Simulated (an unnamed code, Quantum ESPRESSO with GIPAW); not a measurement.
# Li2CO3 (Zabuyelite): which site gives which 17O line?

The values are calculated: DFT, PBEsol, plane-wave PAW (pslibrary 1.0.0 recipes), scalar-relativistic, GIPAW shieldings (Quantum ESPRESSO with GIPAW, a patched development version); field gradients by the unnamed code. Shieldings are without the macroscopic shape term, which is common to all sites.

```xyz
12
Lattice="4.1796 -2.4863 0.0000 4.1796 2.4863 0.0000 -2.6025 0.0000 5.6246" Properties=species:S:1:pos:R:3 pbc="T T T"
O     0.4175    0.3238    1.7616
O     6.6406    0.3238    1.0507
O     5.3393   -0.3238    3.8630
O    -0.8838   -0.3238    4.5739
O     3.5290    0.8786    1.4061
O     2.2278   -0.8786    4.2184
C     3.5290    2.1583    1.4061
C     2.2278   -2.1583    4.2184
Li    3.6553    0.2606    4.6970
Li    0.8002    0.2606    3.7398
Li    2.1015   -0.2606    0.9275
Li    4.9566   -0.2606    1.8847
```

The cell is an entry of the Crystallography Open Database. The coordinates shown are those after relaxation (atoms relaxed).

The O sites:

| site | atom no. | atoms in cell | site symmetry | surroundings | bonds (Å) |
| --- | --- | --- | --- | --- | --- |
| O(1) | 1 | 4 | 1 | bound to CLi3 | 1.30 to 2.02 |
| O(2) | 5 | 2 | 2 | bound to CLi2 | 1.28 to 1.89 |

The lines, in order of position:

| line | σ_iso (ppm) | relative area | span (ppm) | skew | \|C_Q\| (MHz) | η_Q |
| --- | --- | --- | --- | --- | --- | --- |
| A | 89.2 | 2 | 203.6 | -0.37 | 7.74 | 0.90 |
| B | 67.3 | 1 | 249.1 | -0.03 | 7.43 | 0.97 |

Simulated spectrum: 17O fast MAS, 11.7 T (67.6 MHz), central transition to second order, lines broadened by 3.5 ppm; the axis counts ppm from the isotropic position of the most shielded site, as −Δσ; rigid lattice, with dipolar and J couplings and satellite transitions left out.

(offset (ppm), intensity): (45.6, 0.00), (36.6, 0.00), (27.5, 0.00), (18.4, 0.11), (10.0, 0.12), (0.9, 0.17), (-8.2, 0.35), (-16.6, 0.37), (-25.6, 0.39), (-34.7, 0.42), (-43.1, 0.46), (-52.2, 0.51), (-61.3, 0.57), (-70.4, 0.68), (-78.7, 0.92), (-81.5, 0.95), (-87.8, 0.86), (-96.9, 0.88), (-101.1, 0.97), (-105.3, 0.88), (-112.3, 1.00), (-114.4, 0.93), (-123.5, 0.64), (-131.9, 0.35), (-140.9, 0.31), (-150.0, 0.29), (-159.1, 0.27), (-167.5, 0.25), (-176.6, 0.24), (-185.7, 0.19), (-194.1, 0.15), (-203.1, 0.14), (-212.2, 0.12), (-220.6, 0.06), (-229.7, 0.00), (-238.8, 0.00), (-247.2, 0.00)

Most prominent maxima (ppm: height): -81.5: 0.95, -101.1: 0.97, -112.3: 1.00.

Q: Assign the lines to the sites.

A: A is O(1) (bound to CLi3); B is O(2) (bound to CLi2). The areas settle A and B, whose multiplicities are unique.

Wall times in the study that this comes from, which may hold more runs than are used here (PBEsol, Li2CO3, 12 atoms, k-mesh 4×4×3), on shared hosts:

| program | run | cutoff | hardware | wall time |
| --- | --- | --- | --- | --- |
| unnamed code | SCF and fields at the nuclei | 420 eV | 4 threads of Arm Neoverse V1 | 1.7 s |

Each time is that of one step. Some steps read the files of earlier runs, which need not all be listed here.

[Banner, clock, file and message-heading lines were taken out of the pw.x and gipaw.x logs.]

[Logs are printed without paths, hosts, clocks, repeated set-up lines and the standing remarks that a program may print on its own settings, such as how far it seeks lower states.]

[Hosts, paths, dates, database ids (printed as entryN), source tags and the programs' standing remarks are cut or masked in the printed files.]

[This study's Quantum ESPRESSO runs used a patched development version (8.0dev).]
